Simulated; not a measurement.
# Preparing Li2Se (Fm-3m) as a host crystal

Aim: the runs on the perfect crystal Li2Se (Fm-3m) that a defect calculation needs first.

Program: an electronic-structure code. Level of theory: plane-wave PAW DFT, PBE; relaxation of the host's cell and atoms; PAW set soft_1, in the first sound run; inputs show where later runs differ. Results are calculated unless marked as measured.

This is a report of a sequence of runs, with most program output left out.

## (1) Starting point

Symmetry: Fm-3m, No. 225, cubic system. Conventional cell: a = 5.952 Å, b = 5.952 Å, c = 5.952 Å, α = 90.00°, β = 90.00°, γ = 90.00°. Li has 4 Se at 2.58 Å nearest. Nearest to Se lie 8 Li at 2.58 Å. Farther neighbours and most contacts between anions are not listed.

## (2) Host cell relaxation

Cell and atoms are relaxed together, until forces and stress fall under their thresholds.

cell/input.yaml reads:

```yaml
crystal:
  lattice:
    - [0.0, 2.9760443, 2.9760443]
    - [2.9760443, 0.0, 2.9760443]
    - [2.9760443, 2.9760443, 0.0]
  atoms:
    - { symbol: Li, position: [0.75, 0.75, 0.75] }
    - { symbol: Li, position: [0.25, 0.25, 0.25] }
    - { symbol: Se, position: [0.0, 0.0, 0.0] }
basis:
  ecutwfc: 420
  xc_grid: 2
hamiltonian:
  xc: pbe
  pseudopotentials: { kind: paw, paw: { folder: soft_1 } }
kpoints:
  mp_grid: { grid: [8, 8, 8] }
scf:
  occupations: { method: fixed }
  max_iter: 100
relax:
  f_tol: 0.005
  max_steps: 60
  cell: {}
output:
  forces: true
  stress: true
checkpoint:
  write: "../cell.run"
  compress: false
  write_wavefunctions: false
  write_every: 100000
```

Command:

```
$ dft run input.yaml --threads 8 --pin off --max-ram 17899MiB --backend cpu --events-out ev --progress --plain --runs-dir out
```

The job ended after 2.3 s (8 threads of Intel Xeon at 2.60GHz (Ice Lake), shared host; peak memory 0.43 GiB).

Step by step:

```
step  energy less that of the first step (eV)  largest force component (eV/Å)  pressure (GPa)  volume (Å³)
   1                                   0.0000                          0.0000            0.98        52.72
   2                                  -0.0043                          0.0000            0.13        53.98
   3                                  -0.0043                          0.0000            0.01        54.18
  4*                                  -0.0044                          0.0000            0.00        54.18
```

Relaxation steps marked * repeat the geometry before them on a plane-wave basis chosen anew for their cell, so energy and pressure can jump there.

The run keeps the 48 symmetry operations that it works with, so distortions that break them were not tested.

```
conventional cell, symmetrised  before  after  change
                         a (Å)   5.952  6.007  +0.9 %
                         b (Å)   5.952  6.007  +0.9 %
                         c (Å)   5.952  6.007  +0.9 %
              volume (Å³/atom)   17.57  18.06  +2.8 %
```

The relaxed structure:

```xyz
3
Lattice="0.0000 3.0033 3.0033 3.0033 0.0000 3.0033 3.0033 3.0033 0.0000" Properties=species:S:1:pos:R:3 pbc="T T T"
Li    4.5049    4.5049    4.5049
Li    1.5016    1.5016    1.5016
Se    0.0000    0.0000    0.0000
```

This step gave:

```yaml
pressure: 0.004663 GPa
```

The relaxation ends with a pressure of 0.00 GPa.

## (3) Dielectric tensors of the host

The response to a uniform electric field gives the electronic dielectric tensor.

This step: plane-wave PAW DFPT, PBEsol; dielectric tensors, Born charges and zone-centre modes of the host; PAW set soft_1.

eps/input.yaml reads:

```yaml
crystal:
  lattice:
    - [0.0, 3.0032624226, 3.0032624226]
    - [3.0032624226, 0.0, 3.0032624226]
    - [3.0032624226, 3.0032624226, 0.0]
  atoms:
    - { symbol: Li, position: [0.75, 0.75, 0.75] }
    - { symbol: Li, position: [0.25, 0.25, 0.25] }
    - { symbol: Se, position: [0.0, 0.0, 0.0] }
basis:
  ecutwfc: 420
hamiltonian:
  xc: pbesol
  pseudopotentials: { kind: paw, paw: { folder: soft_1 }, xc_functional: pbe }
kpoints:
  mp_grid: { grid: [7, 7, 7] }
scf:
  occupations: { method: fixed }
  max_iter: 100
phonons:
  method: dfpt
  dielectric: true
  rigid_motions: translations
```

Wall time 7.9 s (8 threads); peak memory 0.65 GiB; 47 s of CPU time.

Electronic dielectric tensor:

```
4.40 0.00 0.00
0.00 4.40 0.00
0.00 0.00 4.40
```

Static dielectric tensor:

```
8.24 0.00 0.00
0.00 8.24 0.00
0.00 0.00 8.24
```

The electronic dielectric tensor is isotropic, 4.40. The static dielectric tensor is isotropic, 8.24.

## (4) Defect free supercell relaxed in its symmetry

This cell, the one that will hold the defects, is built from the relaxed host. Symmetry fixes every atom, so this run gives the energy of the symmetric cell at the supercell's k-points, the reference for the test of stability.

This step: plane-wave PAW DFT, PBE; relaxation of the defect-free supercell in its symmetry; PAW set soft_1.

System of this step: Li2Se (Fm-3m). The cell holds 48 atoms: 32 Li and 16 Se. Its edges and angles: a = 10.404 Å, b = 10.404 Å, c = 10.404 Å, α = 109.5°, β = 109.5°, γ = 109.5°.

pristine.symmetric/input.yaml reads:

```yaml
crystal:
  lattice:
    - [-6.0065248453, 6.0065248453, 6.0065248453]
    - [6.0065248453, -6.0065248453, 6.0065248453]
    - [6.0065248453, 6.0065248453, -6.0065248453]
  atoms:
    - { symbol: Li, position: [0.0, 0.0, 0.25] }
    - { symbol: Li, position: [0.0, 0.25, 0.0] }
    - { symbol: Li, position: [0.0, 0.5, 0.75] }
    - { symbol: Li, position: [0.0, 0.75, 0.5] }
    - { symbol: Li, position: [0.25, 0.0, 0.0] }
    - { symbol: Li, position: [0.25, 0.25, 0.75] }
    - { symbol: Li, position: [0.25, 0.5, 0.5] }
    - { symbol: Li, position: [0.25, 0.75, 0.25] }
[... 36 atom lines left out ...]
    - { symbol: Se, position: [0.75, 0.0, 0.25] }
    - { symbol: Se, position: [0.75, 0.25, 0.0] }
    - { symbol: Se, position: [0.75, 0.5, 0.75] }
    - { symbol: Se, position: [0.75, 0.75, 0.5] }
basis:
  ecutwfc: 420
  xc_grid: 2
hamiltonian:
  xc: pbe
  pseudopotentials: { kind: paw, paw: { folder: soft_1 } }
kpoints:
  mp_grid: { grid: [1, 1, 1] }
scf:
  occupations: { method: fermi_dirac, width: 0.01 }
  max_iter: 100
  lower_state_search: "off"
output:
  forces: true
relax:
  f_tol: 0.015
  max_steps: 60
  escape_saddle: false
checkpoint:
  write: "../pristine.symmetric.run"
  compress: false
  write_wavefunctions: false
  write_every: 100000
```

Wall time 1.9 s (8 threads); peak memory 1 GiB; 11 s of CPU time.

The forces vanish from the start, and no atom moves.

## (5) Defect free supercell relaxed from displaced atoms

This step: plane-wave PAW DFT, PBE; relaxation of the defect-free supercell from random displacements, a test of the host's stability; PAW set soft_1.

pristine.rattled/input.yaml, as its differences from pristine.symmetric/input.yaml of step 4:

```diff
@@ -70,6 +70,6 @@
   f_tol: 0.015
-  max_steps: 60
-  escape_saddle: false
+  max_steps: 120
+  random_displacement: { amplitude: 0.06, seed: 6330 }
 checkpoint:
-  write: "../pristine.symmetric.run"
+  write: "../pristine.rattled.run"
   compress: false
```

Wall time 6.4 s (8 threads); peak memory 1 GiB; 40 s of CPU time.

Step by step:

```
step  energy less that of the first step (eV)  largest force component (eV/Å)
   1                                   0.0000                          0.3276
   2                                  -0.1505                          0.2201
   3                                  -0.2619                          0.0070
   4                                  -0.2619                          0.0070
```

The relaxation ends 5.5 meV an atom lower than the displaced start, with a largest force component of 0.0070 eV/Å.

## (6) Host on a dense mesh

This step: plane-wave PAW DFT, PBE; single point of the defect-free host, a test of the k-point sampling; PAW set soft_1.

System of this step: Li2Se (Fm-3m). The structure is cubic, space group Fm-3m (No. 225). Conventional cell: a = 6.007 Å, b = 6.007 Å, c = 6.007 Å, α = 90.00°, β = 90.00°, γ = 90.00°. Nearest to Li lie 4 Se at 2.60 Å. Se has 8 Li at 2.60 Å nearest. Farther neighbours and most contacts between anions are not listed.

dense/input.yaml reads:

```yaml
crystal:
  lattice:
    - [0.0, 3.0032624226, 3.0032624226]
    - [3.0032624226, 0.0, 3.0032624226]
    - [3.0032624226, 3.0032624226, 0.0]
  atoms:
    - { symbol: Li, position: [0.75, 0.75, 0.75] }
    - { symbol: Li, position: [0.25, 0.25, 0.25] }
    - { symbol: Se, position: [0.0, 0.0, 0.0] }
basis:
  ecutwfc: 420
  xc_grid: 2
hamiltonian:
  xc: pbe
  pseudopotentials: { kind: paw, paw: { folder: soft_1 } }
kpoints:
  mp_grid: { grid: [8, 8, 8] }
scf:
  occupations: { method: fermi_dirac, width: 0.01 }
  max_iter: 100
  lower_state_search: "off"
checkpoint:
  write: "../dense.run"
  compress: false
  write_wavefunctions: false
  write_every: 100000
```

Elapsed: 0.32 s, on 8 threads; peak memory 0.39 GiB; 1.3 s of CPU time.

## (7) Defect free supercell at the zone centre

The supercell is run at the zone centre, to see how far that sampling misses the dense mesh.

System of this step: Li2Se (Fm-3m). The cell holds 48 atoms: 32 Li and 16 Se. Its edges and angles: a = 10.404 Å, b = 10.404 Å, c = 10.404 Å, α = 109.5°, β = 109.5°, γ = 109.5°.

pristine.sampling_gamma/input.yaml, as its differences from pristine.rattled/input.yaml of step 5:

```diff
@@ -66,10 +66,4 @@
   lower_state_search: "off"
-output:
-  forces: true
-relax:
-  f_tol: 0.015
-  max_steps: 120
-  random_displacement: { amplitude: 0.06, seed: 6330 }
 checkpoint:
-  write: "../pristine.rattled.run"
+  write: "../pristine.sampling_gamma.run"
   compress: false
```

Wall time 1.6 s (8 threads); peak memory 1 GiB; 9.2 s of CPU time.

## (8) Defect free supercell at the quarter point

The supercell is run at one point off the zone centre, to see how far that sampling misses the dense mesh.

pristine.sampling_quarter/input.yaml, as its differences from pristine.sampling_gamma/input.yaml of step 7:

```diff
@@ -61,3 +61,3 @@
 kpoints:
-  mp_grid: { grid: [1, 1, 1] }
+  mp_grid: { grid: [1, 1, 1], shift: [0.25, 0.25, 0.25] }
 scf:
@@ -67,3 +67,3 @@
 checkpoint:
-  write: "../pristine.sampling_gamma.run"
+  write: "../pristine.sampling_quarter.run"
   compress: false
```

The job ended after 1.9 s (8 threads; peak memory 1.4 GiB).

## (9) Results

| Property | Result |
| --- | --- |
| primitive cell vectors, lengths | 4.247, 4.247, 4.247 Å |
| electronic dielectric constant | 4.40 |
| static dielectric constant | 8.24 |
| gap on the k-mesh of the response run (PBEsol) | 2.98 eV |
| supercell relaxed in its symmetry less the displaced and relaxed one | 0.000 eV |
| energy an atom at the zone centre alone less that on the dense mesh | 0.019 eV |
| energy an atom at one point at (¼, ¼, ¼) less that on the dense mesh | 0.004 eV |

Step 5: The energy fell by 0.262 eV from the randomly displaced start; against the sites as typed, Li9 ends farthest off, by 0.01 Å, once the mean shift is taken out. The displaced cell ends within 0.01 eV of the symmetric one relaxed in its symmetry, so no lower structure shows in this supercell. The k-mesh can miss the band edges, so this gap is an upper bound at this level. All at zero temperature.

[Logs are printed without paths, hosts, clocks, repeated set-up lines and the standing remarks that a program may print on its own settings, such as how far it seeks lower states.]

[Hosts, paths, dates, database ids (printed as entryN), source tags and the programs' standing remarks are cut or masked in the printed files.]

[Runs of the host that timed out are not shown.]

[For some hosts the program warned that the k-mesh of the response run may be too coarse for force constants and the static dielectric constant; such warnings are not always shown.]
